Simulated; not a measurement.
**The false plateau in GW convergence: SrHfO3 (Pm-3m)**

Aim: vary empty bands and screening cutoff apart and together in G0W0 on SrHfO3 (Pm-3m).

Calculated with an electronic-structure code; G0W0 on LDA, plane waves, PAW; PAW set soft_1.

Most raw output is cut from this account.

## (1) Starting point

The structure is cubic, space group Pm-3m (No. 221). Conventional cell: a = 4.114 Å, b = 4.114 Å, c = 4.114 Å, α = 90.00°, β = 90.00°, γ = 90.00°. Nearest to Sr lie 12 O at 2.91 Å. Nearest to Hf lie 6 O at 2.06 Å. Nearest to O lie 2 Hf at 2.06 Å and 4 Sr at 2.91 Å. Farther neighbours and most contacts between anions are not listed.

The cell and positions come from the Crystallography Open Database and are kept as given unless a step says otherwise. Spin-orbit coupling is left out unless a step names it.

## (2) 55 empty bands, screening to 50 eV

Now the one-shot GW correction: screening in the RPA, then the self-energy of the levels asked for. This step takes PAW set soft_1 files.

File input.yaml:

```yaml
crystal:
  lattice:
    - [4.1138, 0.0, 0.0]
    - [0.0, 4.1138, 0.0]
    - [0.0, 0.0, 4.1138]
  atoms:
    - { symbol: Sr, position: [0.5, 0.5, 0.5] }
    - { symbol: Hf, position: [0.0, 0.0, 0.0] }
    - { symbol: O, position: [0.5, 0.0, 0.0] }
    - { symbol: O, position: [0.0, 0.5, 0.0] }
    - { symbol: O, position: [0.0, 0.0, 0.5] }
kpoints:
  mp_grid: { grid: [4, 4, 4] }
hamiltonian:
  xc: lda
  pseudopotentials: { kind: paw, paw: { folder: soft_1 }, xc_functional: pbe }
scf:
  occupations: { method: fixed }
gw:
  n_empty_bands: 55
  ecut_chi: 50
  qp_bands: [v2, c2]
  qp_kpoints: band_edges
  screening: { model: contour_deformation }
```

Command:

```bash
$ dft run input.yaml --threads 4 --pin off --max-ram 138240MiB --backend cuda --events-out ev --progress --plain --runs-dir out --devices 1 --max-vram 26GiB
```

Wall time 5.6 s (1 × NVIDIA H100 80GB HBM3 (shared by 3 runs) with 4 threads of AMD EPYC 7R13 (Zen 3), shared host); peak memory 1 GiB.

This step gave:

| Quantity | Value |
| --- | --- |
| bands summed | 82 |
| RPA ε∞ on this mesh (eigenvalues) | 4.534, 4.534, 4.534 |
| plane waves in the screening matrix | 57 |
| q-points in the mesh | 64 |
| G0W0 gap on the mesh | 5.513 eV |
| k of the valence top | -0.5, -0.5, -0.5 |
| k of the conduction bottom | 0, 0, 0 |
| starting gap on the mesh | 3.639 eV |
| Z at the valence top | 0.7657 |
| Z at the conduction bottom | 0.8308 |
| least direct G0W0 gap on the computed points | 5.779 eV |

The gap on the mesh goes from 3.64 eV to 5.51 eV, a correction of +1.87 eV. Between the two edge states, bare exchange in place of the xc potential would open the gap by 10.67 eV, and correlation takes back 8.80 eV.

## (3) 290 empty bands, screening to 50 eV

input.yaml, as its differences from that of step 2:

```diff
@@ -19,3 +19,3 @@
 gw:
-  n_empty_bands: 55
+  n_empty_bands: 290
   ecut_chi: 50
```

It took 8.9 s on 1 × NVIDIA H100 80GB HBM3 (shared by 3 runs) with 4 threads; peak memory 1.2 GiB; 10 s of CPU time.

Numbers from this step:

| Item | Value |
| --- | --- |
| bands summed | 317 |
| RPA ε∞ on this mesh (eigenvalues) | 4.543, 4.543, 4.543 |
| plane waves in the screening matrix | 57 |
| G0W0 gap on the mesh | 5.281 eV |
| k of the valence top | -0.5, -0.5, -0.5 |
| k of the conduction bottom | 0, 0, 0 |
| starting gap on the mesh | 3.639 eV |
| least direct G0W0 gap on the computed points | 5.553 eV |

Against the run with 4×4×4 mesh, 55 empty bands, screening to 50 eV, PAW set soft_1 files, the gap moves by −0.23 eV.

## (4) 158 empty bands, screening to 100 eV

Another rung: the empty bands reach about as high as the screening cutoff, so the two stay in balance.

input.yaml, as its differences from that of step 3:

```diff
@@ -19,4 +19,4 @@
 gw:
-  n_empty_bands: 290
-  ecut_chi: 50
+  n_empty_bands: 158
+  ecut_chi: 100
   qp_bands: [v2, c2]
```

Elapsed: 6.7 s, on 1 × NVIDIA H100 80GB HBM3 (shared by 3 runs) with 4 threads; peak memory 1.1 GiB; 8.9 s of CPU time.

The G0W0 gap on the mesh is 5.377 eV.

## (5) 821 empty bands, screening to 100 eV

input.yaml, as its differences from that of step 4:

```diff
@@ -19,3 +19,3 @@
 gw:
-  n_empty_bands: 158
+  n_empty_bands: 821
   ecut_chi: 100
```

Elapsed: 19 s, on 1 × NVIDIA H100 80GB HBM3 (shared by 3 runs) with 4 threads; peak memory 1.6 GiB; 26 s of CPU time.

The G0W0 gap on the mesh is 5.334 eV.

## (6) 55 empty bands, screening to 150 eV

input.yaml, as its differences from that of step 5:

```diff
@@ -19,4 +19,4 @@
 gw:
-  n_empty_bands: 821
-  ecut_chi: 100
+  n_empty_bands: 55
+  ecut_chi: 150
   qp_bands: [v2, c2]
```

Elapsed: 12 s, on 1 × NVIDIA H100 80GB HBM3 (shared by 3 runs) with 4 threads; peak memory 1.1 GiB; 8.3 s of CPU time.

The G0W0 gap on the mesh is 5.539 eV.

## (7) 290 empty bands, screening to 150 eV

input.yaml, as its differences from that of step 6:

```diff
@@ -19,3 +19,3 @@
 gw:
-  n_empty_bands: 55
+  n_empty_bands: 290
   ecut_chi: 150
```

Elapsed: 7.8 s, on 1 × NVIDIA H100 80GB HBM3 (shared by 3 runs) with 4 threads; peak memory 1.3 GiB.

The G0W0 gap on the mesh is 5.436 eV.

## (8) 515 empty bands, screening to 220 eV

input.yaml, as its differences from that of step 7:

```diff
@@ -19,4 +19,4 @@
 gw:
-  n_empty_bands: 290
-  ecut_chi: 150
+  n_empty_bands: 515
+  ecut_chi: 220
   qp_bands: [v2, c2]
```

Run time: 13 s. Hardware: 1 × NVIDIA H100 80GB HBM3 (shared by 3 runs) with 4 threads; peak memory 1.6 GiB.

The G0W0 gap on the mesh is 5.510 eV.

## (9) 158 empty bands, screening to 300 eV

input.yaml, as its differences from that of step 8:

```diff
@@ -19,4 +19,4 @@
 gw:
-  n_empty_bands: 515
-  ecut_chi: 220
+  n_empty_bands: 158
+  ecut_chi: 300
   qp_bands: [v2, c2]
```

It took 14 s on 1 × NVIDIA H100 80GB HBM3 (shared by 3 runs) with 4 threads; peak memory 1.9 GiB; 16 s of CPU time.

The G0W0 gap on the mesh is 5.462 eV.

## (10) 821 empty bands, screening to 300 eV

input.yaml, as its differences from that of step 9:

```diff
@@ -19,3 +19,3 @@
 gw:
-  n_empty_bands: 158
+  n_empty_bands: 821
   ecut_chi: 300
```

Elapsed: 20 s, on 1 × NVIDIA H100 80GB HBM3 (shared by 3 runs) with 4 threads; peak memory 2.3 GiB.

The G0W0 gap on the mesh is 5.554 eV.

## (11) The grid

Start LDA, 4×4×4 mesh. Times are wall times on 1 × NVIDIA H100 80GB HBM3 (shared by 3 runs) with 4 threads of AMD EPYC 7R13 (Zen 3), shared host, good to a factor of about two.

| cutoff (eV) | plane waves at q = 0 | bands summed | gap (eV) | Σc valence (eV) | Σc conduction (eV) | time |
| --- | --- | --- | --- | --- | --- | --- |
| 50 | 57 | 82 | 5.513 | 4.75 | -4.05 | 5.6 s |
| 50 | 57 | 317 | 5.281 | 4.51 | -4.52 | 8.9 s |
| 100 | 171 | 185 | 5.377 | 4.49 | -4.44 | 6.7 s |
| 100 | 171 | 848 | 5.334 | 4.33 | -4.65 | 19 s |
| 150 | 257 | 82 | 5.539 | 4.86 | -3.91 | 12 s |
| 150 | 257 | 317 | 5.436 | 4.30 | -4.57 | 7.8 s |
| 220 | 485 | 542 | 5.510 | 4.14 | -4.66 | 13 s |
| 300 | 799 | 185 | 5.462 | 4.48 | -4.37 | 14 s |
| 300 | 799 | 848 | 5.554 | 4.05 | -4.70 | 20 s |

## (12) Results

| Quantity | Value |
| --- | --- |
| 82 bands, 50 eV | 5.513 eV |
| 317 bands, 50 eV | 5.281 eV |
| 185 bands, 100 eV | 5.377 eV |
| 848 bands, 100 eV | 5.334 eV |
| 82 bands, 150 eV | 5.539 eV |
| 317 bands, 150 eV | 5.436 eV |
| 542 bands, 220 eV | 5.510 eV |
| 185 bands, 300 eV | 5.462 eV |
| 848 bands, 300 eV | 5.554 eV |
| estimated limit along the diagonal | 5.63 eV |
| mesh and start | 4×4×4, LDA |

In words: At 50 eV, going from 82 to 317 bands moves the gap by −0.23 eV. At 100 eV, going from 185 to 848 bands moves the gap by −0.04 eV. At 150 eV, going from 82 to 317 bands moves the gap by −0.10 eV. At 300 eV, going from 185 to 848 bands moves the gap by +0.09 eV. At 82 bands, raising the cutoff from 50 to 150 eV moves it by +0.03 eV. At 317 bands, raising the cutoff from 50 to 150 eV moves it by +0.15 eV. At 185 bands, raising the cutoff from 100 to 300 eV moves it by +0.09 eV. At 848 bands, raising the cutoff from 100 to 300 eV moves it by +0.22 eV. Along the diagonal, where both rise together, the two highest rungs point to 5.63 eV. Gaps are over the mesh's points; an edge off the mesh would be missed. A low cutoff hides what high bands add, so a band series at one cutoff can look settled before the gap is. The 4×4×4 mesh is coarse for this cell (its supercell is 16 Å along the shortest edge). The RPA ε∞ on it, from the LDA start, is 4.42; such meshes misread the long-range screening, most where the gap is narrow. This is the ideal cubic cell; many perovskites, halides above all, are cubic only on average, and local tilts or off-centring can widen the gap. The many-body steps are scalar-relativistic: spin-orbit coupling is not in them.

[Paths, hosts, dates, memory and timing lines, banners, echoed tables and standing remarks are left out of the program output.]

[Logs are printed without paths, hosts, clocks, repeated set-up lines and the standing remarks that a program may print on its own settings, such as how far it seeks lower states.]

[Runs of the session that timed out or met a known fault of the program may be left out.]

[Cells called generated may have been cut or substituted from an entry of the Crystallography Open Database or the Materials Project.]

[Hosts, paths, dates, database ids (printed as entryN), source tags and the programs' standing remarks are cut or masked in the printed files.]
